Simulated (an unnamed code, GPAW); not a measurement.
# Ga2TeS (model structure): what the settings do to the optical spectrum, part 2 of 2

How far do the settings move the optical read-outs of Ga2TeS (model structure)? The cell was made here by substitution or stacking, whether or not such a phase is known. The cell is first relaxed with the unnamed code.

GPAW 26.7.0; DFT, RPBE, plane-wave PAW (GPAW data sets), scalar-relativistic, RPA, optical limit.

So far. Step 6 (Fewer bands): The static polarisability goes from 4.60 to 4.57 Å. Step 7 (Scissors of 2 eV): The static polarisability goes from 4.60 to 3.17 Å.

## Step 8: Broadening, 0.3 eV

Only the lines' width or shape changes, not the transitions.

File df.py:

```python
from gpaw.response.df import DielectricFunction

df = DielectricFunction('full.gpw', frequencies={'type': 'nonlinear', 'domega0': 0.03, 'omega2': 8},
                        ecut=50,
                        eta=0.3,
                        nbands=56,
                        truncation='2D',
                        txt='df.txt')
for direction in ['x']:
    df.get_polarizability(xc='RPA', direction=direction, filename=f'df_{direction}.csv')
```

On the command line:

```bash
$ OMP_NUM_THREADS=1 python df.py
```

Numbers of over 12 decimals in the logs are rounded to 6 here.

Log:

```text
Using integrator: PointIntegrator
NonLinearFrequencyDescriptor(from 0.000 to 32.111 eV, 403 points)
Nonperiodic BCs:  [False False  True]
Using integrator: PointIntegrator
NonLinearFrequencyDescriptor(from 0.000 to 32.111 eV, 403 points)
Nonperiodic BCs:  [False False  True]

Calculating chi0 body with:
    Ground state adapter containing:
    Number of spins: 1
    Number of kpoints: 576
    Number of irreducible kpoints: 61
    Number of completely occupied states: 9
    Number of partially occupied states: 9

    Linear response parametrization:
    q_c: [0.0, 0.0, 0.0]
[...]
Calculating chi0 optical extensions with:
    Ground state adapter containing:
    Number of spins: 1
    Number of kpoints: 576
    Number of irreducible kpoints: 61
    Number of completely occupied states: 9
    Number of partially occupied states: 9

    Linear response parametrization:
    Number of frequency points: 403
    Planewave cutoff: 50.0
    Number of bands: 56
    Number of planewaves: 215
    Broadening (eta): 0.3
Integrating chi0 head and wings.

Symmetries of q_c:
    Direct symmetries (Uq -> q): 6
    Indirect symmetries (TUq -> q): 6
In total 12 allowed symmetries.

61 groups of equivalent kpoints. 89.409722% reduction.

Integral kind: spectral function wings
```

Read-outs, printed or worked out from the files:

- static polarisability along x: 4.567 Å
- strongest absorbance peak: 4.405 eV
- peak absorbance: 16.42 %

The absorbance of the free sheet has structure finer than the step of the table below, so its rows give means over 0.5 eV, whole bins alone (the curve runs from 0 to 17.2 eV). Peaks (eV: height): base run 3.55: 22.9, 4.47: 20.2, 5.82: 17.8; broadening, 0.3 eV 4.42: 16.4.

The runs together. Absorbance of the free sheet against photon energy; means over each step:

```csv
photon energy (eV),base run (%),"broadening, 0.3 eV (%)"
0.5,0.00938,0.0475
1.0,0.244,0.265
1.5,0.412,0.612
2.0,0.700,1.20
2.5,1.52,2.79
3.0,6.85,7.28
3.5,17.6,13.5
4.0,16.2,15.3
4.5,18.3,16.1
5.0,15.4,14.9
5.5,14.3,14.2
6.0,15.1,13.8
6.5,11.9,12.1
7.0,11.0,11.0
7.5,9.61,9.80
8.0,8.75,8.74
8.5,6.74,7.53
9.0,7.18,7.19
9.5,6.53,6.67
10.0,5.38,5.74
10.5,4.71,5.12
11.0,4.60,4.82
11.5,4.15,4.35
12.0,3.42,3.77
12.5,3.00,3.37
13.0,2.82,3.17
13.5,2.94,3.12
14.0,2.86,2.98
14.5,2.42,2.70
15.0,2.27,2.58
15.5,2.54,2.68
16.0,2.83,2.79
16.5,2.53,2.62
```

The static polarisability goes from 4.60 to 4.57 Å.

## Step 9: Coarser mesh, 12×12×1

A change of the response mesh tests the sum over the zone.

This step: DFT, RPBE, plane-wave PAW (GPAW data sets), scalar-relativistic, bands at fixed density (GPAW 26.7.0).

File nscf.py:

```python
from ase.dft.bandgap import bandgap
from gpaw import GPAW, FermiDirac

calc = GPAW('gs.gpw').fixed_density(kpts={'size': (12, 12, 1), 'gamma': True}, nbands=62, convergence={'bands': 56},
                                    occupations=FermiDirac(0.001), txt='nscf.txt')
print('gap (eV)', bandgap(calc, output=None)[0])
print('direct gap (eV)', bandgap(calc, direct=True, output=None)[0])
print('top band over the Fermi level (eV)', min(calc.get_eigenvalues(kpt=k)[55] for k in range(len(calc.get_ibz_k_points()))) - calc.get_fermi_level())
calc.write('full.gpw', mode='all')
```

On the command line:

```bash
$ OMP_NUM_THREADS=1 python nscf.py
```

Log:

```text
Diagonalizing LCAO Hamiltonian
Converting LCAO to pw mode
convergence criteria:
- Maximum integral of absolute [eigenst]ate change: 4e-08 eV^2 / valence electron
maximum number of iterations: 150

SCF iterations
|iter     |      energy | eigst |  dens |
|iter:   1||             | +3.67 |       |
|iter:   2||             | +2.31 |       |
|iter:   3||             | +1.31 |       |
[...]
|iter:  13||             | -6.50 |       |
|iter:  14||             | -6.98 |       |
|iter:  15||             | -7.43c|       |
SCF steps: 15
  __  _  _
 | _ |_)|_||  |
 |__||  | ||/\| - 26.7.0

Versions:
  Python: 3.12.14
  ASE:    3.29.0
  Numpy:  2.5.5
  Scipy:  1.18.1
  Libxc:  7.0.0

Input parameters:
  mode=PW(ecut=400.0),
  convergence={'bands': 56},
  gpts=array([20, 20, 96]),
  kpts=MonkhorstPack(size=(12, 12, 1), gamma=True),
  maxiter=150,
  nbands=62,
  occupations=Occupations(name='fermi-dirac', width=0.001, fixmagmom=False),
  parallel={},
  xc=XC(name='RPBE')

--- standard output ---
gap (eV) 1.003440
direct gap (eV) 1.003440
top band over the Fermi level (eV) 17.273974
```

## Step 10: Dielectric function on the coarser mesh, 12×12×1

This step: DFT, RPBE, plane-wave PAW (GPAW data sets), scalar-relativistic, RPA, optical limit (GPAW 26.7.0).

Edit df.py of step 8 so:

```diff
@@ -4,3 +4,3 @@
                         ecut=50,
-                        eta=0.3,
+                        eta=0.05,
                         nbands=56,
```

On the command line:

```bash
$ OMP_NUM_THREADS=1 python df.py
```

Log:

```text
Using integrator: PointIntegrator
NonLinearFrequencyDescriptor(from 0.000 to 32.111 eV, 403 points)
Nonperiodic BCs:  [False False  True]
Using integrator: PointIntegrator
NonLinearFrequencyDescriptor(from 0.000 to 32.111 eV, 403 points)
Nonperiodic BCs:  [False False  True]

Calculating chi0 body with:
    Ground state adapter containing:
    Number of spins: 1
    Number of kpoints: 144
    Number of irreducible kpoints: 19
    Number of completely occupied states: 9
    Number of partially occupied states: 9

    Linear response parametrization:
    q_c: [0.0, 0.0, 0.0]
[...]
Calculating chi0 optical extensions with:
    Ground state adapter containing:
    Number of spins: 1
    Number of kpoints: 144
    Number of irreducible kpoints: 19
    Number of completely occupied states: 9
    Number of partially occupied states: 9

    Linear response parametrization:
    Number of frequency points: 403
    Planewave cutoff: 50.0
    Number of bands: 56
    Number of planewaves: 215
    Broadening (eta): 0.05
Integrating chi0 head and wings.

Symmetries of q_c:
    Direct symmetries (Uq -> q): 6
    Indirect symmetries (TUq -> q): 6
In total 12 allowed symmetries.

19 groups of equivalent kpoints. 86.805556% reduction.

Integral kind: spectral function wings
```

This step gave:

```
static polarisability along x : 4.671 Å
```

The sum runs over mesh points 0.15 Å⁻¹ apart with no interpolation, so peaks are partly noise of the mesh; over so small a direct gap single mesh points weigh heavily, so ε∞, n and their changes from run to run can be far off.

The absorbance of the free sheet has structure finer than the step of the table below, so its rows give means over 0.5 eV, whole bins alone (the curve runs from 0 to 17.2 eV). Peaks (eV: height): base run 3.55: 22.9, 4.47: 20.2, 5.82: 17.8; dielectric function on the coarser mesh, 12×12×1 2.90: 9.16, 3.34: 24.7, 4.16: 23.6, 4.38: 20.2, 4.79: 19.0, 5.71: 18.9, 6.28: 18.6.

The runs together. Table of absorbance of the free sheet by photon energy; means over each step:

```csv
photon energy (eV),base run (%),"dielectric function on the coarser mesh, 12×12×1 (%)"
0.5,0.00938,0.0131
1.0,0.244,0.311
1.5,0.412,0.472
2.0,0.700,0.648
2.5,1.52,1.58
3.0,6.85,6.09
3.5,17.6,16.8
4.0,16.2,17.5
4.5,18.3,17.9
5.0,15.4,15.2
5.5,14.3,14.9
6.0,15.1,14.1
6.5,11.9,12.5
7.0,11.0,10.2
7.5,9.61,10.1
8.0,8.75,8.97
8.5,6.74,6.44
9.0,7.18,7.21
9.5,6.53,6.26
10.0,5.38,5.72
10.5,4.71,4.61
11.0,4.60,4.73
11.5,4.15,3.95
12.0,3.42,3.51
12.5,3.00,3.02
13.0,2.82,2.70
13.5,2.94,2.96
14.0,2.86,2.91
14.5,2.42,2.40
15.0,2.27,2.31
15.5,2.54,2.48
16.0,2.83,2.92
16.5,2.53,2.50
```

The static polarisability goes from 4.60 to 4.67 Å.

## Step 11: Runs side by side

Results by setting:

```csv
no.,run,static polarisability along x (Å)
1,"dielectric function, RPA",4.600
2,fewer bands,4.566
3,scissors of 2 eV,3.170
4,"broadening, 0.3 eV",4.567
5,"dielectric function on the coarser mesh, 12×12×1",4.671
```

## Step 12: Summary of results

* static polarisability along x: 4.60 Å

**Reading.** The static polarisability moves most in “scissors of 2 eV” (-31 %) and “dielectric function on the coarser mesh, 12×12×1” (+2 %). It changes by under 1 % in “fewer bands” and “broadening, 0.3 eV”. On the mesh the gap is 1.00 eV and the least direct gap 1.00 eV. Across the runs of step 11 the static polarisability along x runs from 3.17 Å (scissors of 2 eV) to 4.67 Å (dielectric function on the coarser mesh, 12×12×1). Excitons and phonon-assisted transitions are missing; RPBE gaps are as a rule too small, which pulls the onset down and the polarisability up. Spin-orbit coupling is left out although heavy atoms are present. The curves end at 17 eV, about where the summed bands run out. GPAW gives the polarisability directly, with the Coulomb interaction cut off across the sheet. In the base run the sum runs over mesh points 0.08 Å⁻¹ apart with no interpolation, so peaks are partly noise of the mesh; over so small a direct gap single mesh points weigh heavily, so ε∞, n and their changes from run to run can be far off.

[Machine, clock and banner lines and Python warnings are left out of the logs.]

[Logs are printed without paths, hosts, clocks, repeated set-up lines and the standing remarks that a program may print on its own settings, such as how far it seeks lower states.]

[Hosts, paths, dates, database ids (printed as entryN), source tags and the programs' standing remarks are cut or masked in the printed files.]
